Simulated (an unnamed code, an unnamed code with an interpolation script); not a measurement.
Planning a run of the unnamed code on K2PdCl4 (P4/mmm). The input:

```yaml
crystal:
  lattice:
    - [7.0259, 0.0, 0.0]
    - [0.0, 7.0259, 0.0]
    - [0.0, 0.0, 4.0797]
  atoms:
    - { symbol: K, position: [0.0, 0.5, 0.5] }
    - { symbol: K, position: [0.5, 0.0, 0.5] }
    - { symbol: Pd, position: [0.0, 0.0, 0.0] }
    - { symbol: Cl, position: [0.23214, 0.23214, 0.0] }
    - { symbol: Cl, position: [0.76786, 0.23214, 0.0] }
    - { symbol: Cl, position: [0.76786, 0.76786, 0.0] }
    - { symbol: Cl, position: [0.23214, 0.76786, 0.0] }
kpoints:
  mp_grid: { grid: [2, 2, 4] }
  band_path:
    path:
      - [[0.0, 0.0, 0.0], [0.0, 0.5, 0.0], [0.5, 0.5, 0.0], [0.0, 0.0, 0.0], [0.0, 0.0, 0.5], [0.0, 0.5, 0.5], [0.5, 0.5, 0.5], [0.0, 0.0, 0.5]]
      - [[0.0, 0.5, 0.0], [0.0, 0.5, 0.5]]
      - [[0.5, 0.5, 0.0], [0.5, 0.5, 0.5]]
    npoints: 10
hamiltonian:
  xc: lda
  pseudopotentials: { kind: paw_fr, paw: { folder: soft_1 }, xc_functional: pbe }
scf:
  occupations: { method: fermi_dirac, width: 0.02 }
  n_extra_bands: 12
magnetization:
  noncollinear: true
  spin_orbit: true
output:
  eigenvalues: true
```

```sh
dft run input.yaml --threads 8 --pin off --max-ram 18432MiB --backend cpu --events-out ev --progress --plain --runs-dir out
```

Estimate wall time and host memory on 8 threads of INTEL XEON PLATINUM 8581C at 2.10GHz (Emerald Rapids), shared host.

It took 22 s; on shared hardware allow 11 s to 45 s. Peak host memory was 2.4 GiB. The sizes that set the cost: 3945 plane waves a state, 9 irreducible k points and 10 SCF cycles.

[Paths, hosts, dates, memory and timing lines, banners, echoed tables and standing remarks are left out of the program output.]

[Logs are printed without paths, hosts, clocks, repeated set-up lines and the standing remarks that a program may print on its own settings, such as how far it seeks lower states.]

[Runs of the session that timed out or met a known fault of the program may be left out.]

[Hosts, paths, dates, database ids (printed as entryN), source tags and the programs' standing remarks are cut or masked in the printed files.]
